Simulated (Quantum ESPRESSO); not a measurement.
# Band extrema and thermoelectric coefficients of CsH

Aim: where do the bands of CsH have their extrema, how heavy are electrons and holes, and what Seebeck coefficient follows?

Main program and level: Quantum ESPRESSO 7.5; DFT LDA, scalar-relativistic, plane waves, GBRV ultrasoft pseudopotentials.

## Step 1: Starting point

The structure is cubic, space group Pm-3m (No. 221). The conventional cell has a = 3.818 Å, b = 3.818 Å, c = 3.818 Å, α = 90.00°, β = 90.00°, γ = 90.00°. Cs has 8 H at 3.31 Å nearest. H has 8 Cs at 3.31 Å nearest. Farther neighbours are not listed.

Structure file:

```cif
data_structure
_symmetry_space_group_name_H-M 'P 1'
_symmetry_Int_Tables_number 1
_cell_length_a 3.8184
_cell_length_b 3.8184
_cell_length_c 3.8184
_cell_angle_alpha 90.000
_cell_angle_beta 90.000
_cell_angle_gamma 90.000
_cell_volume 55.67
loop_
_atom_site_label
_atom_site_type_symbol
_atom_site_fract_x
_atom_site_fract_y
_atom_site_fract_z
_atom_site_occupancy
Cs1 Cs 0.00000 0.00000 0.00000 1
H2 H 0.50000 0.50000 0.50000 1
```

## Step 2: A first look on a coarse mesh

A cheap first run: it tells metal from semiconductor and sets the mesh and the occupations of what follows.

Input file probe.in:

```
 &control
    calculation='scf',
    prefix='x',
    outdir='./tmp',
    pseudo_dir='./pseudo',
    tprnfor=.true.,
    tstress=.true.,
    verbosity='high',
 /
 &system
    ibrav=0,
    nat=2,
    ntyp=2,
    ecutwfc=40.0,
    ecutrho=240.0,
    occupations='smearing',
    smearing='gaussian',
    degauss=0.01,
 /
 &electrons
    conv_thr=1.0d-07,
    mixing_beta=0.7,
    electron_maxstep=100,
 /
ATOMIC_SPECIES
 Cs    132.9055  Cs.upf
 H       1.0080  H.upf
CELL_PARAMETERS angstrom
     3.818409000    0.000000000    0.000000000
     0.000000000    3.818409000    0.000000000
     0.000000000    0.000000000    3.818409000
ATOMIC_POSITIONS crystal
 Cs     0.000000000   0.000000000   0.000000000
 H      0.500000000   0.500000000   0.500000000
K_POINTS automatic
 6 6 6 0 0 0
```

On the command line:

```sh
$ OMP_NUM_THREADS=1 mpirun -n 4 pw.x -nk 4 -in probe.in > probe.out
```

Log:

```text
Program PWSCF v.7.5

     This program is part of the open-source Quantum ESPRESSO suite
     for quantum simulation of materials; please cite
         "P. Giannozzi et al., J. Phys.:Condens. Matter 21 395502 (2009);
         "P. Giannozzi et al., J. Phys.:Condens. Matter 29 465901 (2017);
         "P. Giannozzi et al., J. Chem. Phys. 152 154105 (2020);
     in publications or presentations arising from this work. More details at

     Message from routine setup:
     using ibrav=0 with symmetry is DISCOURAGED, use correct ibrav instead

     G-vector sticks info
     --------------------
     sticks:   dense  smooth     PW     G-vecs:    dense   smooth      PW
     Sum         989     665    213                23583    12965    2301

     Using Slab Decomposition

     bravais-lattice index     =            0
     lattice parameter (alat)  =       7.2157  a.u.
     unit-cell volume          =     375.7024 (a.u.)^3
     number of atoms/cell      =            2
     number of atomic types    =            2
     number of electrons       =        10.00
     number of Kohn-Sham states=            9
     kinetic-energy cutoff     =      40.0000  Ry
     charge density cutoff     =     240.0000  Ry
     scf convergence threshold =      1.0E-07
     mixing beta               =       0.7000
     number of iterations used =            8  plain     mixing
     Exchange-correlation=  SLA  PZ   NOGX NOGC
                           (   1   1   0   0   0   0   0)

     celldm(1)=   7.215747  celldm(2)=   0.000000  celldm(3)=   0.000000
     celldm(4)=   0.000000  celldm(5)=   0.000000  celldm(6)=   0.000000

     crystal axes: (cart. coord. in units of alat)
               a(1) = (   1.000000   0.000000   0.000000 )
               a(2) = (   0.000000   1.000000   0.000000 )
               a(3) = (   0.000000   0.000000   1.000000 )

     reciprocal axes: (cart. coord. in units 2 pi/alat)
               b(1) = (  1.000000  0.000000  0.000000 )
               b(2) = (  0.000000  1.000000  0.000000 )
               b(3) = (  0.000000  0.000000  1.000000 )

     PseudoPot. # 1 for Cs read from file:
     ./pseudo/Cs.upf
     Pseudo is Ultrasoft + core correction, Zval =  9.0
     Using radial grid of  905 points,  6 beta functions with:
                l(1) =   0
                l(2) =   0
                l(3) =   1
                l(4) =   1
                l(5) =   2
                l(6) =   2
     Q(r) pseudized with  6 coefficients,  rinner =    1.500   1.500   1.500
                                                       1.500   1.500

     PseudoPot. # 2 for H  read from file:
     ./pseudo/H.upf
     Pseudo is Ultrasoft, Zval =  1.0
     Using radial grid of  615 points,  2 beta functions with:
                l(1) =   0
                l(2) =   0
     Q(r) pseudized with  8 coefficients,  rinner =    0.700

     atomic species   valence    mass     pseudopotential
     Cs                9.00   132.90550     Cs( 1.00)
     H                 1.00     1.00800     H ( 1.00)

     48 Sym. Ops., with inversion, found

                                    s                        frac. trans.

      isym =  1     identity

 cryst.   s( 1) = (     1          0          0      )
                  (     0          1          0      )
                  (     0          0          1      )

 cart.    s( 1) = (  1.0000000  0.0000000  0.0000000 )
                  (  0.0000000  1.0000000  0.0000000 )
                  (  0.0000000  0.0000000  1.0000000 )

      isym =  2     180 deg rotation - cart. axis [0,0,1]

 cryst.   s( 2) = (    -1          0          0      )
                  (     0         -1          0      )
                  (     0          0          1      )

 cart.    s( 2) = ( -1.0000000  0.0000000  0.0000000 )
                  (  0.0000000 -1.0000000  0.0000000 )
                  (  0.0000000  0.0000000  1.0000000 )

      isym =  3     180 deg rotation - cart. axis [0,1,0]

 cryst.   s( 3) = (    -1          0          0      )
                  (     0          1          0      )
                  (     0          0         -1      )

 cart.    s( 3) = ( -1.0000000  0.0000000  0.0000000 )
                  (  0.0000000  1.0000000  0.0000000 )
                  (  0.0000000  0.0000000 -1.0000000 )

      isym =  4     180 deg rotation - cart. axis [1,0,0]

 cryst.   s( 4) = (     1          0          0      )
                  (     0         -1          0      )
                  (     0          0         -1      )

 cart.    s( 4) = (  1.0000000  0.0000000  0.0000000 )
                  (  0.0000000 -1.0000000  0.0000000 )
                  (  0.0000000  0.0000000 -1.0000000 )

      isym =  5     180 deg rotation - cart. axis [1,1,0]

 cryst.   s( 5) = (     0          1          0      )
[...]
cart.    s( 5) = (  0.0000000  1.0000000  0.0000000 )
[...]
isym =  6     180 deg rotation - cart. axis [1,-1,0]

 cryst.   s( 6) = (     0         -1          0      )
[...]
cart.    s( 6) = (  0.0000000 -1.0000000  0.0000000 )
[...]
isym =  7      90 deg rotation - cart. axis [0,0,-1]

 cryst.   s( 7) = (     0         -1          0      )
[...]
cart.    s( 7) = (  0.0000000  1.0000000  0.0000000 )
[...]
isym =  8      90 deg rotation - cart. axis [0,0,1]

 cryst.   s( 8) = (     0          1          0      )
[...]
cart.    s( 8) = (  0.0000000 -1.0000000  0.0000000 )
[...]
isym =  9     180 deg rotation - cart. axis [1,0,1]

 cryst.   s( 9) = (     0          0          1      )
[...]
cart.    s( 9) = (  0.0000000  0.0000000  1.0000000 )
[...]
isym = 10     180 deg rotation - cart. axis [-1,0,1]

 cryst.   s(10) = (     0          0         -1      )
[...]
cart.    s(10) = (  0.0000000  0.0000000 -1.0000000 )
[...]
isym = 11      90 deg rotation - cart. axis [0,1,0]

 cryst.   s(11) = (     0          0         -1      )
[...]
cart.    s(11) = (  0.0000000  0.0000000  1.0000000 )
[...]
isym = 12      90 deg rotation - cart. axis [0,-1,0]

 cryst.   s(12) = (     0          0          1      )
[...]
cart.    s(12) = (  0.0000000  0.0000000 -1.0000000 )
[...]
isym = 13     180 deg rotation - cart. axis [0,1,1]

 cryst.   s(13) = (    -1          0          0      )
[...]
1.0000   1.0000   1.0000   1.0000   1.0000   0.0000   0.0000   0.0000
     0.0000

          k = 0.0000 0.1667 0.1667 (  1614 PWs)   bands (ev):

   -17.6029  -4.1345  -4.0349  -3.6004   2.8662   7.6967   8.3087   9.8494
    11.8999

     occupation numbers
     1.0000   1.0000   1.0000   1.0000   1.0000   0.0000   0.0000   0.0000
     0.0000

          k = 0.0000 0.1667 0.3333 (  1599 PWs)   bands (ev):

   -17.5249  -4.8373  -3.9713  -3.5218   3.4373   7.4430   8.5924  10.1077
    10.7787

     occupation numbers
     1.0000   1.0000   1.0000   1.0000   1.0000   0.0000   0.0000   0.0000
     0.0000

          k = 0.0000 0.1667-0.5000 (  1608 PWs)   bands (ev):

   -17.4848  -5.1631  -3.9162  -3.4816   3.7238   7.0884   8.7569   9.6759
    10.3292

     occupation numbers
     1.0000   1.0000   1.0000   1.0000   1.0000   0.0000   0.0000   0.0000
     0.0000

          k = 0.0000 0.3333 0.3333 (  1614 PWs)   bands (ev):

   -17.4489  -4.7260  -4.6474  -3.4469   3.3223   7.6372   9.9226  10.1607
    11.0432

     occupation numbers
     1.0000   1.0000   1.0000   1.0000   1.0000   0.0000   0.0000   0.0000
     0.0000

          k = 0.0000 0.3333-0.5000 (  1602 PWs)   bands (ev):

[...]
occupation numbers
[...]
k = 0.0000-0.5000-0.5000 (  1628 PWs)   bands (ev):

[...]
occupation numbers
[...]
k = 0.1667 0.1667 0.1667 (  1629 PWs)   bands (ev):

[...]
occupation numbers
[...]
k = 0.1667 0.1667 0.3333 (  1594 PWs)   bands (ev):

[...]
occupation numbers
[...]
k = 0.1667 0.1667-0.5000 (  1596 PWs)   bands (ev):

[...]
occupation numbers
[...]
k = 0.1667 0.3333 0.3333 (  1607 PWs)   bands (ev):

[...]
occupation numbers
[...]
k = 0.1667 0.3333-0.5000 (  1610 PWs)   bands (ev):

[...]
occupation numbers
[...]
k = 0.1667-0.5000-0.5000 (  1616 PWs)   bands (ev):

[...]
occupation numbers
[...]
k = 0.3333 0.3333 0.3333 (  1610 PWs)   bands (ev):

   -17.3395  -4.5592  -4.4835  -4.4835   3.5678   7.7126   7.7126   9.5351
    11.8158

     occupation numbers
     1.0000   1.0000   1.0000   1.0000   1.0000   0.0000   0.0000   0.0000
     0.0000

          k = 0.3333 0.3333-0.5000 (  1604 PWs)   bands (ev):

   -17.3018  -4.8108  -4.4661  -4.4260   3.6151   7.2203   7.6904   8.7068
    11.9404

     occupation numbers
     1.0000   1.0000   1.0000   1.0000   1.0000   0.0000   0.0000   0.0000
     0.0000

          k = 0.3333-0.5000-0.5000 (  1608 PWs)   bands (ev):

   -17.2645  -4.7428  -4.7428  -4.3893   3.7437   7.2412   7.2412   7.6251
    12.1655

     occupation numbers
     1.0000   1.0000   1.0000   1.0000   1.0000   0.0000   0.0000   0.0000
     0.0000

          k =-0.5000-0.5000-0.5000 (  1640 PWs)   bands (ev):

   -17.2276  -4.6816  -4.6816  -4.6816   4.2257   6.7185   6.7185   6.7185
    15.1888

     occupation numbers
     1.0000   1.0000   1.0000   1.0000   1.0000   0.0000   0.0000   0.0000
     0.0000

     the Fermi energy is     5.4278 ev

!    total energy              =     -64.20944145 Ry
     estimated scf accuracy    <          5.7E-09 Ry
     smearing contrib. (-TS)   =      -0.00000000 Ry
     internal energy E=F+TS    =     -64.20944145 Ry

     The total energy is F=E-TS. E is the sum of the following terms:
     one-electron contribution =      -4.79654623 Ry
     hartree contribution      =       5.65446156 Ry
     xc contribution           =     -30.82374589 Ry
     ewald contribution        =     -34.24361089 Ry

     convergence has been achieved in   6 iterations

     Forces acting on atoms (cartesian axes, Ry/au):

     atom    1 type  1   force =     0.00000000    0.00000000    0.00000000
     atom    2 type  2   force =     0.00000000    0.00000000    0.00000000
     The non-local contrib.  to forces
     atom    1 type  1   force =     0.00000000    0.00000000    0.00000000
     atom    2 type  2   force =     0.00000000    0.00000000    0.00000000
     The ionic contribution  to forces
     atom    1 type  1   force =    -0.00000000   -0.00000000   -0.00000000
     atom    2 type  2   force =     0.00000000    0.00000000    0.00000000
     The local contribution  to forces
     atom    1 type  1   force =    -0.00000000    0.00000000    0.00000000
     atom    2 type  2   force =     0.00000000    0.00000000    0.00000000
     The core correction contribution to forces
     atom    1 type  1   force =     0.00000000    0.00000000   -0.00000000
     atom    2 type  2   force =     0.00000000    0.00000000    0.00000000
     The Hubbard contrib.    to forces
     atom    1 type  1   force =     0.00000000    0.00000000    0.00000000
     atom    2 type  2   force =     0.00000000    0.00000000    0.00000000
     The SCF correction term to forces
     atom    1 type  1   force =    -0.00000000   -0.00000000   -0.00000000
     atom    2 type  2   force =     0.00000000    0.00000000    0.00000000

     Total force =     0.000000     Total SCF correction =     0.000000

     Computing stress (Cartesian axis) and pressure

          total   stress  (Ry/bohr**3)                   (kbar)     P=      -20.16
  -0.00013706   0.00000000   0.00000000          -20.16        0.00        0.00
   0.00000000  -0.00013706   0.00000000            0.00      -20.16        0.00
   0.00000000   0.00000000  -0.00013706            0.00        0.00      -20.16

     kinetic stress (kbar)   3252.80      0.00      0.00
                                0.00   3252.80      0.00
                                0.00      0.00   3252.80

     local   stress (kbar)  -3721.62      0.00     -0.00
                                0.00  -3721.62      0.00
                               -0.00      0.00  -3721.62

     nonloc. stress (kbar)   5649.97      0.00      0.00
                                0.00   5649.97      0.00
                                0.00      0.00   5649.97

     hartree stress (kbar)    738.00     -0.00      0.00
                               -0.00    738.00      0.00
                                0.00      0.00    738.00

     exc-cor stress (kbar)   7972.73      0.00      0.00
                                0.00   7972.73      0.00
                                0.00      0.00   7972.73

     corecor stress (kbar)  -9442.71     -0.00     -0.00
                               -0.00  -9442.71     -0.00
                               -0.00     -0.00  -9442.71

     ewald   stress (kbar)  -4469.33      0.00      0.00
                                0.00  -4469.33      0.00
                                0.00      0.00  -4469.33

     hubbard stress (kbar)      0.00      0.00      0.00
                                0.00      0.00      0.00
                                0.00      0.00      0.00

     DFT-D   stress (kbar)      0.00      0.00      0.00
[...]
XDM     stress (kbar)      0.00      0.00      0.00
[...]
dft-nl  stress (kbar)      0.00      0.00      0.00
                                0.00      0.00      0.00
                                0.00      0.00      0.00

     TS-vdW  stress (kbar)      0.00      0.00      0.00
                                0.00      0.00      0.00
                                0.00      0.00      0.00

     MDB     stress (kbar)      0.00      0.00      0.00
                                0.00      0.00      0.00
                                0.00      0.00      0.00

     3D-RISM stress (kbar)      0.00      0.00      0.00
                                0.00      0.00      0.00
                                0.00      0.00      0.00

     Writing all to output data dir ./tmp/x.save/ :
     XML data file, charge density, pseudopotentials, collected wavefunctions

   JOB DONE.
```

Run time: 1.9 s. Hardware: 4 MPI ranks of Arm Neoverse V1, shared host; peak memory 0.08 GiB; 7.4 s of CPU time.

Numbers from this step:

* free energy: -873.6140 eV
* energy per atom: -436.8070 eV
* volume per atom: 27.84 Å³
* pressure: -2.016 GPa
* gap on the ground-state mesh: 2.303 eV

The cell starts stretched (-2.0 GPa), and the mesh shows a gap of 2.30 eV.

(Continued in part 2 of 5.)

[Launcher and loader lines and one remark on files are left out of these logs.]

[Logs are printed without paths, hosts, clocks, repeated set-up lines and the standing remarks that a program may print on its own settings, such as how far it seeks lower states.]

[Hosts, paths, dates, database ids (printed as entryN), source tags and the programs' standing remarks are cut or masked in the printed files.]
